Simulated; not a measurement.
**Mg2Ge (Fm-3m): Grüneisen parameters**

Wanted: mode Grüneisen parameters of Mg2Ge (Fm-3m).

Program: an electronic-structure code. Level of theory: DFT PBEsol, scalar-relativistic, plane waves, PAW; PAW set soft_1. Results are calculated unless marked as measured.

The database entry behind the starting cell differs from later determinations by our own check (0.1 to 0.3 % short, probably kX units), so it need not match the best structure at ambient conditions.

## Step 1: The structure

Symmetry: Fm-3m, No. 225, cubic system. Conventional cell: a = 6.364 Å, b = 6.364 Å, c = 6.364 Å, α = 90.00°, β = 90.00°, γ = 90.00°. Mg has 4 Ge at 2.76 Å nearest. Ge has 8 Mg at 2.76 Å nearest. Farther neighbours are not listed.

## Step 2: The dispersion

The cell comes from relaxations at this level that are not shown. Stability and thermal properties need the whole zone. Linear response on a 4×4×4 q mesh gives force constants as far as a supercell of that size would.

Input file input.yaml:

```yaml
crystal:
  lattice:
    - [0.0, 3.1819484349, 3.1819484349]
    - [3.1819484349, 0.0, 3.1819484349]
    - [3.1819484349, 3.1819484349, 0.0]
  atoms:
    - { symbol: Mg, position: [0.25, 0.25, 0.25] }
    - { symbol: Mg, position: [0.75, 0.75, 0.75] }
    - { symbol: Ge, position: [0.0, 0.0, 0.0] }
kpoints:
  mp_grid: { grid: [12, 12, 12] }
hamiltonian:
  xc: pbesol
  pseudopotentials: { kind: paw, paw: { folder: soft_1 }, xc_functional: pbe }
scf:
  occupations: { method: gaussian, width: 0.01 }
output:
  eigenvalues: true
phonons:
  method: dfpt
  qmesh: [4, 4, 4]
  temperatures: { t_max: 1000, t_step: 50 }
  qpath:
    path:
      - [[0.0, 0.0, 0.0], [0.5, 0.0, 0.5], [0.625, 0.25, 0.625]]
      - [[0.375, 0.375, 0.75], [0.0, 0.0, 0.0], [0.5, 0.5, 0.5], [0.5, 0.25, 0.75], [0.5, 0.0, 0.5]]
    npoints: 10
```

Launch:

```sh
$ dft run input.yaml --threads 4 --pin off --max-ram 10240MiB --backend cpu --events-out ev --progress --plain --runs-dir out
```

Numbers of over 12 decimals in the logs are rounded to 6 here.

The program printed:

```text
Warning: phonons: the dynamical matrix that this run interpolates holds no multipole term above the dipole-dipole one, and a site of this crystal is no centre of inversion, so its interpolated transverse optical and acoustic branches and sound speeds can stay off near Gamma, and the density of states and the thermodynamics with them. What a run solves at a wave vector of phonons.qpoints, Gamma apart, where the deck admits one, is free of this, and under fd what a larger phonons.supercell samples
Engine: dft, aarch64-unknown-linux-gnu
Pseudopotentials: kind: paw
Pseudopotential: Mg, paw, valence charge 10, recommended cutoff 420 eV (normal), soft_1/Mg.paw
Pseudopotential: Ge, paw, valence charge 14, recommended cutoff 420 eV (normal), soft_1/Ge.paw
Functional definition: PBEsol
  exchange = pbesol_x
  correlation = pbesol_c
Crystal: 3 atoms, lattice volume = 64.433 Å³
Basis set: ecut = 420 eV, 1243 PW (Γ), exchange–correlation on 64×64×64 points (8 copies of the dense FFT grid, shifted against one another)
Bands: 21, of which v1, the nominal top of the filled ones, is band 17 counted from 1 (16 counted from 0)
Symmetry: 48 space group operations
k-points: 72 of 1728
Non-local potential: Mg, projectors of the file, l = 0: 3, l = 1: 2, l = 2: 1
Non-local potential: Ge, projectors of the file, l = 0: 2, l = 1: 2, l = 2: 3, l = 3: 1
PAW form: soft (Blöchl's): semilocal exchange-correlation on the pseudo side does not see the compensation charge
PAW frozen core: Mg, regenerated for the run's functional, and the local potential with it (the file was generated under x = pbe(κ = 0.804, μ = 0.219515), c = pbe(β = 0.066725))
PAW frozen core: Ge, regenerated for the run's functional, and the local potential with it (the file was generated under x = pbe(κ = 0.804, μ = 0.219515), c = pbe(β = 0.066725))
PAW one-centre angular grid: Mg, 110 points (default); XC on 64 Gauss nodes
PAW one-centre angular grid: Ge, 590 points (default); XC on 64 Gauss nodes
Initial density: superposition of atomic densities (chi_scale 0.1, normalization cell, long waves kept (reshape's long-wave potential 0.00 eV rms))
Initial wavefunctions: pseudopotential atomic-orbital guess
Functional: x = pbesol(κ = 0.804, μ = 0.123457), c = pbesol(β = 0.046)
SCF iter   1: F=—  HF=-8078.548833 eV  |F-HF|=—  |Δ(HF+E_count)|=         —  Δρ=3.26e-2  dr2=5.54e-1  ethr=3.10e-3  ⟨swp⟩=6.1  Hψ=6812  notcnv=0
preconditioner: auto → none  [insulator: Δε(μ)=0.249 eV  Ē_g=7.544 eV  σ=0.010 eV  W_gap=1.00  n_scr=14 (ndim 8)  ℏωp=13.1 eV  f_vac=0.000  D(μ)=0.00/eV (n_scr^D=0)  ε∞_Penn≈4.0]
SCF iter   2: F=—  HF=-8078.453693 eV  |F-HF|=—  |Δ(HF+E_count)|=   9.51e-2  Δρ=1.33e-2  dr2=8.56e-2  ethr=1.63e-3  ⟨swp⟩=2.0  Hψ=3023  notcnv=0
SCF iter   3: F=—  HF=-8078.464517 eV  |F-HF|=—  |Δ(HF+E_count)|=   1.08e-2  Δρ=3.08e-3  dr2=5.19e-3  ethr=2.52e-4  ⟨swp⟩=2.0  Hψ=2448  notcnv=0
SCF iter   4: F=—  HF=-8078.463378 eV  |F-HF|=—  |Δ(HF+E_count)|=   1.14e-3  Δρ=1.35e-3  dr2=4.75e-4  ethr=1.53e-5  ⟨swp⟩=2.5  Hψ=2527  notcnv=0
SCF iter   5: F=—  HF=-8078.463704 eV  |F-HF|=—  |Δ(HF+E_count)|=   3.27e-4  Δρ=2.64e-4  dr2=4.33e-5  ethr=1.40e-6  ⟨swp⟩=2.0  Hψ=2445  notcnv=0
SCF iter   6: F=—  HF=-8078.463689 eV  |F-HF|=—  |Δ(HF+E_count)|=   1.51e-5  Δρ=1.21e-5  dr2=3.50e-8  ethr=1.27e-7  ⟨swp⟩=2.0  Hψ=2160  notcnv=0
SCF iter   7: F=—  HF=-8078.463689 eV  |F-HF|=—  |Δ(HF+E_count)|=   5.87e-7  Δρ=2.39e-6  dr2=1.12e-9  ethr=1.03e-10  ⟨swp⟩=2.0  Hψ=2736  notcnv=0
SCF iter   8: F=—  HF=-8078.463689 eV  |F-HF|=—  |Δ(HF+E_count)|=   1.02e-9  Δρ=1.61e-7  dr2=1.08e-11  ethr=3.31e-12  ⟨swp⟩=2.0  Hψ=2096  notcnv=0
SCF iter   9: F=-8078.463689 eV  HF=-8078.463689 eV  |F-HF|=9.09e-13  |Δ(HF+E_count)|=  1.00e-11  Δρ=2.35e-8  dr2=1.22e-13  ethr=1.00e-12  ⟨swp⟩=5.2  Hψ=6137  notcnv=0
the search or the solves at the SCF's close seem to have found levels that the self-consistency loop had missed (the run counts 1). By its estimate they hold under 1e-12 electrons; where the run keeps them, the occupations were computed again with them
SCF 1 converged in 9 iterations: F = -8078.463689 eV  dr2 = 1.22e-13
  greatest PAW one-centre occupation: 1.000 electrons in one spin orbital (limit 2), on the Mg atom at site 1 (counted from 0), in its partial waves of l = 0
Initial density: read from a saved state, or passed on in memory by an earlier SCF of this step, an earlier step, the calling program or the single point that the run made first
iter 1 solved again at ethr=3.87e-8 eV; its pass at ethr=3.10e-3 eV (dr2=1.32e-5 eV) is discarded
SCF iter   1: F=—  HF=-8078.463689 eV  |F-HF|=—  |Δ(HF+E_count)|=         —  Δρ=1.35e-7  dr2=5.07e-12  ethr=3.87e-8  ⟨swp⟩=4.0  Hψ=11366  notcnv=0
eigensolver tolerance schedule: the retry pair's looser diagonalisation over-reported the residual by 2593859.42 of it (diagonalisation noise at an unbounded share of the residual, at the tolerance the schedule requests for it); recorded, not acted on — ethr = c·dr2/N_el stays at c = 1.0e-1
preconditioner: auto → none  [insulator: Δε(μ)=0.083 eV  Ē_g=7.434 eV  σ=0.010 eV  W_gap=1.00  n_scr=14 (ndim 8)  ℏωp=13.1 eV  f_vac=0.023  D(μ)=0.00/eV (n_scr^D=0)  ε∞_Penn≈4.1]
SCF iter   2: F=—  HF=-8078.463689 eV  |F-HF|=—  |Δ(HF+E_count)|=   7.00e-7  Δρ=9.74e-8  dr2=3.86e-12  ethr=1.00e-12  ⟨swp⟩=6.4  Hψ=7008  notcnv=0
SCF iter   3: F=-8078.463689 eV  HF=-8078.463689 eV  |F-HF|=9.09e-13  |Δ(HF+E_count)|=    0.00e0  Δρ=6.21e-8  dr2=1.11e-12  ethr=1.00e-12  ⟨swp⟩=1.0  Hψ=3312  notcnv=0
SCF 2 converged in 3 iterations: F = -8078.463689 eV  dr2 = 1.11e-12
k-points: 163 of 1728 (irreducible under 8 space group operations, time reversal used)
iter 1 solved again at ethr=1.80e-8 eV; its pass at ethr=3.10e-3 eV (dr2=6.13e-6 eV) is discarded
SCF iter   1: F=—  HF=-8078.463688 eV  |F-HF|=—  |Δ(HF+E_count)|=         —  Δρ=1.20e-7  dr2=5.95e-12  ethr=1.80e-8  ⟨swp⟩=4.2  Hψ=24635  notcnv=0  defer=303
eigensolver tolerance schedule: the retry pair's looser diagonalisation over-reported the residual by 1030216.10 of it (diagonalisation noise at an unbounded share of the residual, at the tolerance the schedule requests for it); recorded, not acted on — ethr = c·dr2/N_el stays at c = 1.0e-1
preconditioner: auto → none  [insulator: Δε(μ)=0.083 eV  Ē_g=7.434 eV  n_scr=14 (ndim 8)  ℏωp=13.1 eV  f_vac=0.023  ε∞_Penn≈4.1]
SCF iter   2: F=—  HF=-8078.463689 eV  |F-HF|=—  |Δ(HF+E_count)|=   1.15e-6  Δρ=9.51e-8  dr2=3.59e-12  ethr=1.00e-12  ⟨swp⟩=7.4  Hψ=14797  notcnv=0
SCF iter   3: F=-8078.463689 eV  HF=-8078.463689 eV  |F-HF|=4.55e-12  |Δ(HF+E_count)|=  7.28e-12  Δρ=4.42e-8  dr2=7.25e-13  ethr=1.00e-12  ⟨swp⟩=1.0  Hψ=7503  notcnv=0
[...]
NSCF: frozen V_eff on 72 k-points
NSCF: frozen V_eff on 163 k-points
DFPT response loops at q = (0, 0, 0) (fractional): preconditioner auto → Resta (q_TF=auto, 2.453 Å⁻¹)  ε∞=27.0 (no band partly filled); β = 1.00, the filter's whole step (`scf.mixing.beta` (0.50) is not read by the response loops at its default; to damp them type it under 1.00, their step now; it binds the ground state too); Broyden in place of MSR1
NSCF: frozen V_eff on 1872 k-points
DFPT response loops at q = (0, 0, 0.25) (fractional): mixed as the last ones told, above
NSCF: frozen V_eff on 952 k-points
DFPT response loops at q = (0, 0, -0.5) (fractional): mixed as the last ones told, above
NSCF: frozen V_eff on 1020 k-points
DFPT response loops at q = (0, 0.25, 0.25) (fractional): mixed as the last ones told, above
NSCF: frozen V_eff on 3456 k-points
DFPT response loops at q = (0, 0.25, -0.5) (fractional): mixed as the last ones told, above
NSCF: frozen V_eff on 1872 k-points
DFPT response loops at q = (0, 0.25, -0.25) (fractional): mixed as the last ones told, above
NSCF: frozen V_eff on 560 k-points
DFPT response loops at q = (0, -0.5, -0.5) (fractional): mixed as the last ones told, above
NSCF: frozen V_eff on 1020 k-points
DFPT response loops at q = (0.25, -0.5, -0.25) (fractional): mixed as the last ones told, above
SCF converged after 9 iterations
Free energy (F): -8078.463689 eV
Harris-Foulkes:  -8078.463689 eV  (|F-HF|=9.09e-13)
Internal energy: -8078.463689 eV  (E = F + TS)
E sigma→0 (E₀):  -8078.463689 eV
Fermi energy:    6.899448 eV
--- Per-component energies (eV) ---
  E_band       = -849.873052
  E_kinetic    = 233.665667
  E_local      = -5694.014642  (includes V_loc(G=0)·N_el)
  E_nonlocal   = 610.535274
  E_hartree    = 2255.345864
  E_xc         = -124.033770
  E_vxc        = -133.843977  (∫ρ·V_xc dr)
  E_paw        = -2552.256151  (= ΣΔE_a)
  E_vpaw       = -376.906769  (= ΣTr[D̂ρ^β])
  E_aug_tail   = -0.000311  (compensation charges beyond the density's cutoff)
  E_ewald      = -2808.741283
  E_core_change = 1.035662  (= ΣΔE_core)
  E_smearing   = -0.000000  (= −TS)
  E_closure    = -0.000000  (closes the sum)
  Σ components = -8078.463689   (vs F -8078.463689, Δ=0.00e0)
--- Band table (eV; the first three rows and the last of 72) ---
  k-point 0: bands = [... 13 lower, -2.9327, 6.8582, 6.8582, 6.8582, 7.8925, 9.6980, 9.6980, 9.6980]
  k-point 1: bands = [... 13 lower, -2.8739, 6.0739, 6.7823, 6.7823, 8.3838, 9.8366, 9.8366, 9.8598]
  k-point 2: bands = [... 13 lower, -2.7023, 4.9296, 6.6061, 6.6061, 8.4873, 10.1046, 10.1046, 10.6333]
  k-point 71: bands = [... 13 lower, -1.1870, 3.1719, 3.1719, 4.1244, 9.5963, 10.5904, 10.6732, 10.6732]
--- Phonons (Γ-DFPT): 2 representative perturbations + reference (Σ response iterations 6) ---
  ASR residual: 2.457e-5 → 0.000e0 eV/Å²; symmetrization residual: 1.043e-6 eV/Å²
  ASR residual per site (eV/Å²): 2.46e-5 2.46e-5 2.59e-7
  Γ frequencies (cm⁻¹): 0.00 0.00 0.00 215.80 215.80 215.80 255.43 255.43 255.43
  Unit cell's response to a homogeneous field: 3 representative field directions (Σ response iterations 12)
  ε∞ (high-frequency dielectric tensor):
       16.407788    -0.000000     0.000000
       -0.000000    16.407788     0.000000
        0.000000     0.000000    16.407788
  ε⁰ (static dielectric tensor): not given — the deck does not say what the cell's rigid motions are, and on a molecule in a box or a wire the rigid rotations would enter the sum over the modes at Γ. For a crystal or a slab, whose only rigid motions are the translations, set phonons.rigid_motions: translations.
  Born effective charges Z* (e; rows j = field, columns β = displacement):
    site 0:
         1.79862   -0.00000    0.00000
         0.00000    1.79862    0.00000
        -0.00000    0.00000    1.79862
    site 1:
         1.79862    0.00000    0.00000
        -0.00000    1.79862   -0.00000
        -0.00000    0.00000    1.79862
    site 2:
        -3.59725    0.00000   -0.00000
         0.00000   -3.59725    0.00000
         0.00000   -0.00000   -3.59725
  Z* charge neutrality: 2.860e-3 e pre-enforcement
  solved inside a basis spanned on the 12×12×12 k-mesh, on 14×14×14 k-points transformed towards the longest dipole: ε∞ is read to err by 5.2e-2, Z* by 1.6e-2 e; Z* is corrected for what the basis lacks
  optical modes at Γ without the LO–TO term, one row a degenerate level:
      ω (cm⁻¹)  modes    IR ((D/Å)²/amu)
        215.80      3            30.7559
        255.43      3             0.0000
  optical modes at Γ + LO–TO along q̂ = [1.0000, 0.0000, 0.0000]:
      ω (cm⁻¹)  modes    IR ((D/Å)²/amu)
        215.80      2            20.5039
        255.43      3             0.0000
        259.33      1            10.2520
  optical modes at Γ + LO–TO along q̂ = [0.0000, 1.0000, 0.0000]:
      ω (cm⁻¹)  modes    IR ((D/Å)²/amu)
        215.80      2            20.5039
        255.43      3             0.0000
        259.33      1            10.2520
  optical modes at Γ + LO–TO along q̂ = [0.0000, 0.0000, 1.0000]:
      ω (cm⁻¹)  modes    IR ((D/Å)²/amu)
        215.80      2            20.5039
        255.43      3             0.0000
        259.33      1            10.2520
--- Phonons (arbitrary-q DFPT): 8 irreducible q on the 4×4×4 mesh ---
  q = [0.0000, 0.0000, 0.0000] (star 1, of the zone-centre solve; hermiticity 4.18e-7, symmetrization 3.41e-12): -0.00 0.00 0.00 215.80 215.80 215.80 255.43 255.43 255.43
  q = [0.0000, 0.0000, 0.2500] (star 8, 2 solved perturbations on 936 of 1728 k-point pairs; hermiticity 2.79e-7, symmetrization 1.99e-12): 67.00 67.00 124.24 211.42 217.36 217.36 241.52 241.52 287.15
  q = [0.0000, 0.0000, -0.5000] (star 4, 2 solved perturbations on 476 of 1728 k-point pairs; hermiticity 1.81e-6, symmetrization 9.04e-7): 85.60 85.60 156.33 219.52 219.56 219.56 233.23 233.23 280.75
  q = [0.0000, 0.2500, 0.2500] (star 6, 4 solved perturbations in 1608 linear systems a pass and spin channel, the states on 510 of 1728 k-point pairs; hermiticity 7.74e-7, symmetrization 9.31e-13): 77.94 77.94 131.01 192.07 192.07 209.35 254.75 254.75 289.50
  q = [0.0000, 0.2500, -0.5000] (star 24, 4 solved perturbations in 5328 linear systems a pass and spin channel, the states on 1728 of 1728 k-point pairs; hermiticity 3.49e-7, symmetrization 6.59e-13): 102.72 118.66 150.41 172.62 181.09 193.46 252.10 253.06 292.32
  q = [0.0000, 0.2500, -0.2500] (star 12, 4 solved perturbations in 2892 linear systems a pass and spin channel, the states on 936 of 1728 k-point pairs; hermiticity 3.33e-7, symmetrization 8.29e-13): 100.63 103.89 148.65 178.23 201.83 222.98 226.76 239.95 288.28
  q = [0.0000, -0.5000, -0.5000] (star 3, 4 solved perturbations in 886 linear systems a pass and spin channel, the states on 280 of 1728 k-point pairs; hermiticity 2.09e-7, symmetrization 1.04e-9): 116.81 116.81 149.73 154.84 154.84 160.78 261.69 261.69 331.10
  q = [0.2500, -0.5000, -0.2500] (star 6, 4 solved perturbations in 1544 linear systems a pass and spin channel, the states on 510 of 1728 k-point pairs; hermiticity 7.42e-7, symmetrization 5.68e-13): 135.59 135.59 138.37 146.08 158.58 223.97 223.97 270.62 283.50
  sum rule: each row above includes the acoustic sum rule's correction from the zone centre's row sums; it moved no ω² by more than (0.52 cm⁻¹)²
  mesh force constants: q→R imaginary residual 3.75e-18; ASR residual 2.457e-5 → 0.000e0 eV/Å²; symmetrization residual 1.776e-15 eV/Å²
  interpolated dispersion: 63 rows × 9 modes
  density of states and harmonic sums: on the 20×20×20 q-mesh, interpolated from the force constants of a 4×4×4 supercell (with the dipole–dipole term)
  largest difference from the sums on the solved wave vectors: F 1.17e-2 eV, S 1.57e-5 and C_V 4.00e-6 eV/K
  zero-point energy: 0.105686 eV/cell   skipped modes (ω ≤ 0): 3   left out of the sums: 4.17e-5 of the cell's modes: C_V's classical limit lies that fraction below 3 k_B per atom; for a crystal, a wire or a layer, F and S can be off by more, and a phonons.interpolated_qmesh denser along its periods is the remedy for the sampling
```

It took 8.6 min on 4 threads of Arm Neoverse V2, shared host; peak memory 4.8 GiB; 33 min of CPU time.

In the SCF lines HF is the Harris–Foulkes energy and dr2 the Hartree energy of the density residual, in eV; the loop may stop once dr2 is under the threshold and the program's other checks hold. Hψ counts applications of the Hamiltonian.

Numbers from this step:

```
gap on the k-mesh                                       : 0.08256 eV
volume per atom                                         : 21.48 Å³
sum-rule residual before enforcement                    : 2.46e-5 eV/Å²
lowest frequency on the path                            : 0 cm⁻¹
point group                                             : m-3m
highest frequency on the path or at a solved wavevector : 331.1 cm⁻¹
mean frequency                                          : 189.4 cm⁻¹
Debye temperature (second moment)                       : 372 K
logarithmic mean frequency                              : 176.5 cm⁻¹
highest optical mode at the zone centre (no LO-TO term) : 255.4 cm⁻¹
lowest optical zone-centre mode                         : 215.8 cm⁻¹
lowest mode on the q mesh (acoustic modes at Γ apart)   : 67 cm⁻¹
zero-point energy per atom                              : 35.23 meV
heat capacity at 300 K                                  : 23.14 J/(mol atoms K)
vibrational entropy at 300 K                            : 30.03 J/(mol atoms K)
```

Frequencies (cm⁻¹) solved at each irreducible wavevector; negative means imaginary. Frequencies by wavevector, by row:

```tsv
q in reciprocal lattice units	star	mode 1	mode 2	mode 3	mode 4	mode 5	mode 6	mode 7	mode 8	mode 9
0 0 0	1	0	0	0	215.8	215.8	215.8	255.4	255.4	255.4
0 0 0.25	8	67	67	124.2	211.4	217.4	217.4	241.5	241.5	287.1
0 0 -0.5	4	85.6	85.6	156.3	219.5	219.6	219.6	233.2	233.2	280.8
0 0.25 0.25	6	77.9	77.9	131	192.1	192.1	209.3	254.8	254.8	289.5
0 0.25 -0.5	24	102.7	118.7	150.4	172.6	181.1	193.5	252.1	253.1	292.3
0 0.25 -0.25	12	100.6	103.9	148.7	178.2	201.8	223	226.8	239.9	288.3
0 -0.5 -0.5	3	116.8	116.8	149.7	154.8	154.8	160.8	261.7	261.7	331.1
0.25 -0.5 -0.25	6	135.6	135.6	138.4	146.1	158.6	224	224	270.6	283.5
```

Symmetry leaves 8 wavevectors to solve. The lowest mode among them, the acoustic zeros apart, lies at q = (0, 0, 0.25) and is real, 67.0 cm⁻¹.

## Step 3: Relaxing at another volume, volume ratio 0.97

The volume is scaled by 0.97 and held; symmetry leaves nothing to relax, so this is a single point. The modes can then be followed against volume.

input.yaml, the sections that differ from step 2:

```yaml
crystal:
  lattice:
    - [0.0, 3.149805344, 3.149805344]
    - [3.149805344, 0.0, 3.149805344]
    - [3.149805344, 3.149805344, 0.0]
  atoms:
    - { symbol: Mg, position: [0.25, 0.25, 0.25] }
    - { symbol: Mg, position: [0.75, 0.75, 0.75] }
    - { symbol: Ge, position: [0.0, 0.0, 0.0] }
output:
  forces: true
  stress: true
  eigenvalues: true
# kpoints, hamiltonian, scf: as in step 2
# phonons: removed
```

The program printed:

```text
[...]
Crystal: 3 atoms, lattice volume = 62.500 Å³
Basis set: ecut = 420 eV, 1243 PW (Γ), exchange–correlation on 60×60×60 points (8 copies of the dense FFT grid, shifted against one another)
Bands: 21, of which v1, the nominal top of the filled ones, is band 17 counted from 1 (16 counted from 0)
Symmetry: 48 space group operations
[...]
k-points: 72 of 1728
[...]
--- Band table (eV; the first three rows and the last of 72) ---
  k-point 0: bands = [... 13 lower, -2.7763, 7.1485, 7.1485, 7.1485, 8.3539, 10.0530, 10.0530, 10.0530]
  k-point 1: bands = [... 13 lower, -2.7155, 6.3758, 7.0716, 7.0716, 8.8215, 10.1945, 10.1945, 10.2361]
  k-point 2: bands = [... 13 lower, -2.5378, 5.2096, 6.8928, 6.8928, 8.9073, 10.4658, 10.4658, 11.0606]
  k-point 71: bands = [... 13 lower, -0.9515, 3.4006, 3.4006, 4.3445, 9.9075, 10.9776, 11.0742, 11.0742]
[key lines of the parts left out:]
SCF converged after 7 iterations
Free energy (F): -8078.453608 eV
Fermi energy:    7.175542 eV
P = ⅓ Tr σ = 1.7099 GPa (17.099 kbar)
```

Run time: 1.4 s. Hardware: 4 threads; peak memory 0.38 GiB; 4.5 s of CPU time.

Numbers from this step:

```
pressure           : 1.710 GPa
volume per atom    : 20.83 Å³
gap on the k-mesh  : 0.05414 eV
direct gap on mesh : 1.205 eV
```

The run ends at a pressure of 1.71 GPa.

[end of part 1 of 2]

[Logs are printed without paths, hosts, clocks, repeated set-up lines and the standing remarks that a program may print on its own settings, such as how far it seeks lower states.]

[Hosts, paths, dates, database ids (printed as entryN), source tags and the programs' standing remarks are cut or masked in the printed files.]
